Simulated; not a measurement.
# H4C (I-43m): from the cell to its phonons

Wanted: phonon frequencies of H4C (I-43m) and what follows from them.

Program: an electronic-structure code. Level of theory: DFT LDA, scalar-relativistic, plane waves, PAW. Results are calculated unless marked as measured.

Report form: the programs' logs are mostly left out.

**1. The starting structure**

It takes space group I-43m (No. 217, cubic). Conventional cell: a = 4.958 Å, b = 4.958 Å, c = 4.958 Å, α = 90.00°, β = 90.00°, γ = 90.00°. Nearest to H lie 1 C at 1.09 Å. Nearest to C lie 4 H at 1.09 Å. Farther neighbours are not listed.

**2. Bringing the structure to rest, k-mesh 6×6×6**

The cell and atoms are relaxed, since residual forces and stress would shift the frequencies.

input.yaml

```yaml
crystal:
  lattice:
    - [-2.4789246809, 2.4789246809, 2.4789246809]
    - [2.4789246809, -2.4789246809, 2.4789246809]
    - [2.4789246809, 2.4789246809, -2.4789246809]
  atoms:
    - { symbol: H, position: [0.0, 0.0, 0.74631287] }
    - { symbol: H, position: [0.74631287, 0.0, 0.0] }
    - { symbol: H, position: [0.0, 0.74631287, 0.0] }
    - { symbol: H, position: [0.25368713, 0.25368713, 0.25368713] }
    - { symbol: C, position: [0.0, 0.0, 0.0] }
kpoints:
  mp_grid: { grid: [6, 6, 6] }
hamiltonian:
  xc: lda
scf:
  occupations: { method: gaussian, width: 0.02 }
output:
  forces: true
  stress: true
  eigenvalues: true
relax:
  adjacent_minimum: "off"
  f_tol: 0.005
  max_steps: 80
  cell: { stress_tol: 0.05 }
```

Started as:

```bash
$ dft run input.yaml --threads 4 --pin off --max-ram 7168MiB --backend cpu --events-out ev --progress --plain --runs-dir out
```

The job ended after 3.2 s (4 threads of Arm Neoverse V2, shared host; peak memory 0.3 GiB; 9.9 s of CPU time).

Relaxation path:

```csv
step,energy less that of the first step (eV),largest force component (eV/Å),pressure (GPa),volume (Å³)
1,0.0000,0.1934,0.63,60.93
2,-0.0219,0.0675,-0.16,58.12
3,-0.0694,0.0184,-0.72,49.81
4,-0.1049,0.0527,0.28,42.42
5,-0.1115,0.0782,0.91,39.74
6,-0.1112,0.0469,-0.43,40.29
7,-0.1113,0.0001,0.01,40.46
8*,-0.0989,0.0056,-0.28,40.46
9,-0.1056,0.0007,0.16,38.25
10,-0.1049,0.0006,0.04,38.68
11*,-0.1010,0.0011,-0.04,38.68
```

Relaxation steps marked * repeat the geometry before them on a plane-wave basis chosen anew for their cell, so energy and pressure can jump there.

Forces are held to the 24 operations that the run works with; a distortion that breaks them can't arise in this run.

```csv
cell as run,before,after,change
a (Å),4.294,3.690,-14.1 %
b (Å),4.294,3.690,-14.1 %
c (Å),4.294,3.690,-14.1 %
volume (Å³/atom),12.19,7.74,-36.5 %
```

The atoms that moved most (Å, as changes of fractional coordinates times the final cell):

```csv
atom,dx,dy,dz,length
H4,0.095,0.095,0.095,0.164
H1,-0.095,-0.095,0.095,0.164
H2,0.095,-0.095,-0.095,0.164
H3,-0.095,0.095,-0.095,0.164
```

Final coordinates:

```xyz
5
Lattice="-2.1304 2.1304 2.1304 2.1304 -2.1304 2.1304 2.1304 2.1304 -2.1304" Properties=species:S:1:pos:R:3 pbc="T T T"
H     1.4953    1.4953   -1.4953
H    -1.4953    1.4953    1.4953
H     1.4953   -1.4953    1.4953
H     0.6352    0.6352    0.6352
C     0.0000    0.0000    0.0000
```

This step gave:

```
pressure           : -0.03780 GPa
gap on the k-mesh  : 7.574 eV
volume per atom    : 7.736 Å³
direct gap on mesh : 7.574 eV
```

In this step the volume went from 12.19 to 7.74 Å³/atom.

**3. Bringing the structure to rest, k-mesh 8×8×8**

The relaxation is repeated from its end, on the mesh and smearing that suit the cell and gap now reached.

input.yaml, the sections that differ from step 2:

```yaml
crystal:
  lattice:
    - [-2.1304495697, 2.1304495697, 2.1304495697]
    - [2.1304495697, -2.1304495697, 2.1304495697]
    - [2.1304495697, 2.1304495697, -2.1304495697]
  atoms:
    - { symbol: H, position: [0.0, 0.0, 0.7018604818] }
    - { symbol: H, position: [0.7018604818, 0.0, 0.0] }
    - { symbol: H, position: [0.0, 0.7018604818, 0.0] }
    - { symbol: H, position: [0.2981395182, 0.2981395182, 0.2981395182] }
    - { symbol: C, position: [0.0, 0.0, 0.0] }
kpoints:
  mp_grid: { grid: [8, 8, 8] }
# hamiltonian, scf, output, relax: as in step 2
```

Wall time 0.72 s (4 threads); peak memory 0.28 GiB; 2.3 s of CPU time.

Little changed from the start: no atom moved by 0.005 Å and no cell edge by 0.1 %.

Numbers from this step:

- pressure: -0.04083 GPa

In this step the volume went from 7.74 to 7.74 Å³/atom.

**4. Relaxing to small forces for the phonons**

Phonons need a cell at rest on their own settings, so the relaxation is repeated with tight tolerances on forces and stress on the k mesh and occupations of the first response run.

input.yaml: that of step 3 with these lines changed.

```diff
@@ -16,3 +16,3 @@
 scf:
-  occupations: { method: gaussian, width: 0.02 }
+  occupations: { method: fixed }
 output:
@@ -23,4 +23,4 @@
   adjacent_minimum: "off"
-  f_tol: 0.005
-  max_steps: 80
-  cell: { stress_tol: 0.05 }
+  f_tol: 0.001
+  max_steps: 60
+  cell: { stress_tol: 0.01 }
```

It took 2 s on 4 threads; peak memory 0.29 GiB.

Step by step:

```csv
step,energy less that of the first step (eV),largest force component (eV/Å),pressure (GPa),volume (Å³)
1,0.0000,0.0011,-0.04,38.68
2,-0.0003,0.0001,-0.02,38.56
3,-0.0005,0.0001,0.00,38.49
4*,0.0001,0.0001,-0.01,38.49
5,-0.0001,0.0000,0.00,38.44
6*,0.0000,0.0000,0.00,38.44
```

Relaxation steps marked * repeat the geometry before them on a plane-wave basis chosen anew for their cell, so energy and pressure can jump there.

Forces are held to the 24 operations that the run works with; a distortion that breaks them can't arise in this run.

```csv
"conventional cell, symmetrised",before,after,change
a (Å),4.261,4.252,-0.2 %
b (Å),4.261,4.252,-0.2 %
c (Å),4.261,4.252,-0.2 %
volume (Å³/atom),7.74,7.69,-0.6 %
```

This step gave:

* pressure: -0.003773 GPa
* gap on the k-mesh: 7.585 eV
* volume per atom: 7.687 Å³
* direct gap on mesh: 7.585 eV

The largest force component left is 0.034 meV/Å and the pressure is -0.004 GPa, within the tolerances set. The cell now holds 7.69 Å³/atom.

**5. Modes at Γ**

The zone centre comes first: it holds the modes that light can see, as far as symmetry allows. The response to a homogeneous field gives the Born charges and the dielectric tensor, and its change with displacement the Raman tensors.

input.yaml

```yaml
crystal:
  lattice:
    - [-2.1259784733, 2.1259784733, 2.1259784733]
    - [2.1259784733, -2.1259784733, 2.1259784733]
    - [2.1259784733, 2.1259784733, -2.1259784733]
  atoms:
    - { symbol: H, position: [0.0, 0.0, 0.7012275935] }
    - { symbol: H, position: [0.7012275935, 0.0, 0.0] }
    - { symbol: H, position: [0.0, 0.7012275935, 0.0] }
    - { symbol: H, position: [0.2987724065, 0.2987724065, 0.2987724065] }
    - { symbol: C, position: [0.0, 0.0, 0.0] }
kpoints:
  mp_grid: { grid: [8, 8, 8] }
hamiltonian:
  xc: lda
scf:
  occupations: { method: fixed }
output:
  eigenvalues: true
phonons:
  method: dfpt
  dielectric: true
  rigid_motions: translations
  raman: true
```

The job ended after 15 s (4 threads; peak memory 0.47 GiB; 55 s of CPU time).

Numbers from this step:

* sum-rule residual before enforcement: 1.37e-4 eV/Å²
* miss of the charge sum rule: 3.18e-5 e
* point group: -43m
* highest optical mode at the zone centre (no LO-TO term): 3059 cm⁻¹
* lowest optical zone-centre mode: 208.8 cm⁻¹
* mean high-frequency dielectric constant: 2.204
* largest Born charge (third of the trace): -0.2647 e
* mean static dielectric constant: 2.232
* top of the zone-centre spectrum with the field: 3059 cm⁻¹

Without the LO-TO term. Patterns of degenerate modes are one choice out of their space. The modes at Γ (shares of kinetic energy by element, %):

```csv
mode,frequency (cm⁻¹),symmetry,H %,C %
1,0.0,acoustic,25,75
2,0.0,acoustic,25,75
3,0.0,acoustic,25,75
4,208.8,T1,100,0
5,208.8,T1,100,0
6,208.8,T1,100,0
7,1236.4,T2,84,16
8,1236.4,T2,84,16
9,1236.4,T2,84,16
10,1435.7,E,100,0
11,1435.7,E,100,0
12,2918.4,A1,100,0
13,3059.0,T2,91,9
14,3059.0,T2,91,9
15,3059.0,T2,91,9
```

Displacements in mode 6 (208.8 cm⁻¹), the largest set to 1:
```
H1  -0.58  0.18 -0.40
H2   0.82 -0.18  1.00
H3   0.58 -0.42 -1.00
H4  -0.82  0.42  0.40
C5   0.00  0.00  0.00
```

Displacements in mode 11 (1435.7 cm⁻¹), the largest set to 1:
```
H1   1.00 -0.50  0.50
H2  -1.00 -0.50 -0.50
H3   1.00  0.50 -0.50
H4  -1.00  0.50  0.50
C5   0.00  0.00  0.00
```

Optical modes at the zone centre, without and with the macroscopic field of the longitudinal modes; each column is sorted by frequency, so a row need not hold one and the same mode. Modes with and without the field, by row:

```csv
rank among optical modes,no field (cm⁻¹),"q along (1, 0, 0) (cm⁻¹)"
1,208.8,208.8
2,208.8,208.8
3,208.8,208.8
4,1236,1236
5,1236,1236
6,1236,1244
7,1436,1436
8,1436,1436
9,2918,2918
10,3059,3059
11,3059,3059
12,3059,3059
```

Born charge (rows field, columns displacement) (e), principal values of the symmetric part by kind of site:

```csv
atom,atoms with these values,low,middle,high,mean
H1,4,-0.0064,0.1025,0.1025,0.0662
C5,1,-0.2647,-0.2647,-0.2647,-0.2647
```

In full for H1:

```
 0.0662 -0.0363  0.0363
-0.0363  0.0662  0.0363
 0.0363  0.0363  0.0662
```

High-frequency dielectric tensor:

```
2.20 0.00 0.00
0.00 2.20 0.00
0.00 0.00 2.20
```

Static dielectric tensor (ions relaxed, fixed cell):

```
2.23 0.00 0.00
0.00 2.23 0.00
0.00 0.00 2.23
```

Transverse modes. Lines of the infrared spectrum (strongest = 100):

```csv
position (cm⁻¹),label,relative intensity
209,T1,0.0
1236,T2,100
1436,E,0.0
2918,A1,0.0
3059,T2,0.3
```

Activity x (w_L - w)^4 (n + 1)/w, 532 nm, 300 K; modes without the macroscopic field alone. Lines of the Raman spectrum (strongest = 100):

```csv
position (cm⁻¹),label,relative intensity
209,T1,0.0
1236,T2,0.7
1436,E,3.0
2918,A1,100
3059,T2,66
```

Static second-order susceptibility (pm/V), twice the coefficient d of second-harmonic generation. Second order susceptibility, by row:

```csv
field along,xx,yy,zz,yz,xz,xy
x,0,0,0,0.32,0,0
y,0,0,0,0,0.32,0
z,0,0,0,0,0,0.32
```

Before it was imposed, the acoustic sum rule was missed by 1.4e-4 eV/Å² and the charge sum rule by 3.2e-5 e. Small misses are needed for a sound result but don't prove that mesh and cutoff are converged. The lowest optical mode is real, 209 cm⁻¹.

**6. The dispersion**

Stability and thermal properties need the whole zone. Linear response on a 4×4×4 q mesh gives force constants as far as a supercell of that size would, and the tensors from the zone-centre run are typed in so that the long-range dipole term is interpolated apart.

input.yaml, the sections that differ from step 5:

```yaml
phonons:
  method: dfpt
  qmesh: [4, 4, 4]
  temperatures: { t_max: 1000, t_step: 50 }
  qpath:
    path:
      - [[0.0, 0.0, 0.0], [0.5, -0.5, 0.5], [0.0, 0.0, 0.5], [0.0, 0.0, 0.0], [0.25, 0.25, 0.25], [0.5, -0.5, 0.5]]
      - [[0.25, 0.25, 0.25], [0.0, 0.0, 0.5]]
    npoints: 10
  non_analytic_term:
    high_frequency_dielectric_tensor: [[2.2037, 0.0, 0.0], [0.0, 2.2037, 0.0], [0.0, 0.0, 2.2037]]
    born_effective_charges:
      - { species: H, tensor: [[0.0662, -0.0363, 0.0363], [-0.0363, 0.0662, 0.0363], [0.0363, 0.0363, 0.0662]] }
      - { species: H, tensor: [[0.0662, 0.0363, 0.0363], [0.0363, 0.0662, -0.0363], [0.0363, -0.0363, 0.0662]] }
      - { species: H, tensor: [[0.0662, 0.0363, -0.0363], [0.0363, 0.0662, 0.0363], [-0.0363, 0.0363, 0.0662]] }
      - { species: H, tensor: [[0.0662, -0.0363, -0.0363], [-0.0363, 0.0662, -0.0363], [-0.0363, -0.0363, 0.0662]] }
      - { species: C, tensor: [[-0.2647, 0.0, 0.0], [0.0, -0.2647, 0.0], [0.0, 0.0, -0.2647]] }
    source: "zone-centre run at this cell"
# crystal, kpoints, hamiltonian, scf, output: as in step 5
```

It took 63 s on 4 threads; peak memory 0.62 GiB; 4.1 min of CPU time.

Numbers from this step:

| Item | Value |
| --- | --- |
| sum-rule residual before enforcement | 1.42e-4 eV/Å² |
| lowest frequency on the path | -14.63 cm⁻¹ |
| highest frequency on the path or at a solved wavevector | 3064 cm⁻¹ |
| lowest mode on the q mesh (acoustic modes at Γ apart) | -14.34 cm⁻¹ |

Frequencies (cm⁻¹) solved at each irreducible wavevector; negative means imaginary. Frequencies by wavevector, by row:

```csv
q in reciprocal lattice units,star,mode 1,mode 2,mode 3,mode 4,mode 13,mode 14,mode 15
0 0 0,1,0,0,0,208.8,3059,3059,3059
0 0 0.25,12,-14.3,86,117.6,180.3,3059,3061,3061
0 0 -0.5,6,11.8,124.4,140.9,164.1,3059,3063,3063
0 0.25 0.25,24,67.4,117.3,149.6,151.9,3060,3061,3063
0.25 0.25 0.25,2,118.9,118.9,118.9,165.4,3061,3061,3061
0.25 0.25 -0.25,6,115.1,115.1,117.6,167.7,3061,3061,3062
0.25 -0.5 -0.5,12,120.7,124.2,134.8,139.9,3061,3062,3063
-0.5 -0.5 -0.5,1,105.8,105.8,105.8,169.8,3063,3063,3063
```

Interpolated from a 4×4×4 q mesh, with the LO-TO term (at Γ the limit along the path; where Γ stands inside the path, tables give the limit on arrival). Phonon branches along the path, in cm⁻¹:

```csv
point,branch 1,branch 2,branch 3,branch 4,branch 12,branch 13,branch 14,branch 15
Γ,0,0,0,209,2918,3059,3059,3059
halfway,115,115,118,168,2932,3061,3061,3062
H,106,106,106,170,2945,3063,3063,3063
halfway,121,124,135,140,2938,3061,3062,3063
N,12,124,141,164,2932,3059,3063,3063
halfway,-14,86,118,180,2925,3059,3061,3061
Γ,0,0,0,209,2918,3059,3059,3059
halfway,63,63,139,178,2928,3060,3060,3063
P,119,119,119,165,2936,3061,3061,3061
halfway,100,126,145,145,2937,3062,3062,3062
H,106,106,106,170,2945,3063,3063,3063
jump to P,119,119,119,165,2936,3061,3061,3061
halfway,65,122,143,157,2934,3060,3062,3063
N,12,124,141,164,2932,3059,3063,3063
```

The phonon density of states has structure finer than the step of the table below, so its rows give means over 100 cm⁻¹, whole bins alone (the curve runs from -12.5 to 3062 cm⁻¹). Peaks (cm⁻¹: height): 162.5: 0.0670, 1237.5: 0.0988, 1462.5: 0.0451, 2937.5: 0.0367.

Tetrahedra on a 20×20×20 mesh, mean over bins of 25 cm-1. Interpolated from a 4×4×4 q mesh. Phonon density of states against wavenumber; means over each step:

wavenumber (cm⁻¹), phonon density of states (1/cm⁻¹/cell) and a bar:
```
      100      0.029 ##############################
      200      0.027 ############################
      300      0.000 
      400      0.000 
      500      0.000 
      600      0.000 
      700      0.000 
      800      0.000 
      900      0.000 
     1000      0.000 
     1100      0.000 
     1200      0.020 ####################
     1300      0.010 ##########
     1400      0.004 #####
     1500      0.016 ################
     1600      0.000 
     1700      0.000 
     1800      0.000 
     1900      0.000 
     2000      0.000 
     2100      0.000 
     2200      0.000 
     2300      0.000 
     2400      0.000 
     2500      0.000 
     2600      0.000 
     2700      0.000 
     2800      0.000 
     2900      0.008 ########
     3000      0.010 ##########
```

The partial phonon density of states has structure finer than the step of the table below, so its rows give means over 100 cm⁻¹, whole bins alone (the curve runs from -24.7 to 3165 cm⁻¹). Peaks (cm⁻¹: height): C 135.8: 0.0185, 1239.3: 0.00763, 3065.1: 0.00476; H 175.9: 0.0387, 1239.3: 0.0416, 1460.0: 0.0269, 2924.6: 0.0162, 3065.1: 0.0470.

Phonopy on the run's constants, 19x19x19 mesh, Gaussian sigma 22.8 cm-1. Interpolated from a 4×4×4 q mesh. Table of partial phonon density of states by wavenumber; means over each step; values in 1/cm⁻¹/cell:

```csv
wavenumber (cm⁻¹),C,H
100,0.0142,0.0145
200,0.00555,0.0218
300,2.5e-6,1.4e-4
400,0,0
500,0,0
600,0,0
700,0,0
800,0,0
900,0,0
1000,0,0
1100,1.1e-6,6.6e-6
1200,0.00290,0.0159
1300,0.00174,0.00948
1400,2.5e-6,0.00554
1500,9.5e-6,0.0143
1600,0,1.7e-4
1700,0,0
1800,0,0
1900,0,0
2000,0,0
2100,0,0
2200,0,0
2300,0,0
2400,0,0
2500,0,0
2600,0,0
2700,0,0
2800,0,8.0e-6
2900,0,0.00745
3000,9.0e-4,0.0114
3100,0.00186,0.0184
```

Symmetry leaves 8 wavevectors to solve. The lowest mode among them, the acoustic zeros apart, lies at q = (0, 0, 0.25) and is imaginary, 14.3i cm⁻¹, so the energy falls along it.

**7. What came out**

| Quantity | Value |
| --- | --- |
| space group after relaxation (within 0.01 Å) | I-43m |
| volume per atom | 7.69 Å³ |
| gap on the k-mesh | 7.58 eV |
| highest optical mode at the zone centre (no LO-TO term) | 3059 cm⁻¹ |
| top of the zone-centre spectrum with the field | 3059 cm⁻¹ |
| lowest optical zone-centre mode | 209 cm⁻¹ |
| mean high-frequency dielectric constant | 2.20 |
| mean static dielectric constant | 2.23 |
| largest Born charge (third of the trace) | -0.265 e |
| lowest mode on the q mesh (acoustic modes at Γ apart) | -14.3 cm⁻¹ |
| highest frequency on the path or at a solved wavevector | 3064 cm⁻¹ |
| imaginary modes on the 4×4×4 q mesh | yes |

Modes are clearly imaginary (beyond 10i cm⁻¹) at 1 of the 8 irreducible wavevectors, most at q = (0, 0, 0.25) (14.3i cm⁻¹), so this structure is not a minimum of the energy. Without the field, the optical modes at Γ span 209 to 3059 cm⁻¹. The highest mode in this list at Γ, 3059.0 cm⁻¹, is mostly motion of H (91 % of the kinetic energy). The macroscopic field leaves the top of the zone-centre spectrum where it is. Lattice motion raises the mean dielectric constant from 2.204 to 2.232. The strongest infrared line is at 1236 cm⁻¹. Averaged over orientations, the strongest Raman line at 532 nm and 300 K is at 2918 cm⁻¹. Molecules or layers are held here by dispersion, which a functional without a dispersion term lacks, so the volume and the soft modes are poorly fixed (LDA binds such crystals far too tightly, GGAs too loosely). The program warns that the interpolation holds no quadrupole term, so branches close to Γ can be off in this crystal. These are harmonic frequencies at zero temperature: anharmonic shifts, linewidths and thermal expansion are left out.

[Logs are printed without paths, hosts, clocks, repeated set-up lines and the standing remarks that a program may print on its own settings, such as how far it seeks lower states.]

[Hosts, paths, dates, database ids (printed as entryN), source tags and the programs' standing remarks are cut or masked in the printed files.]
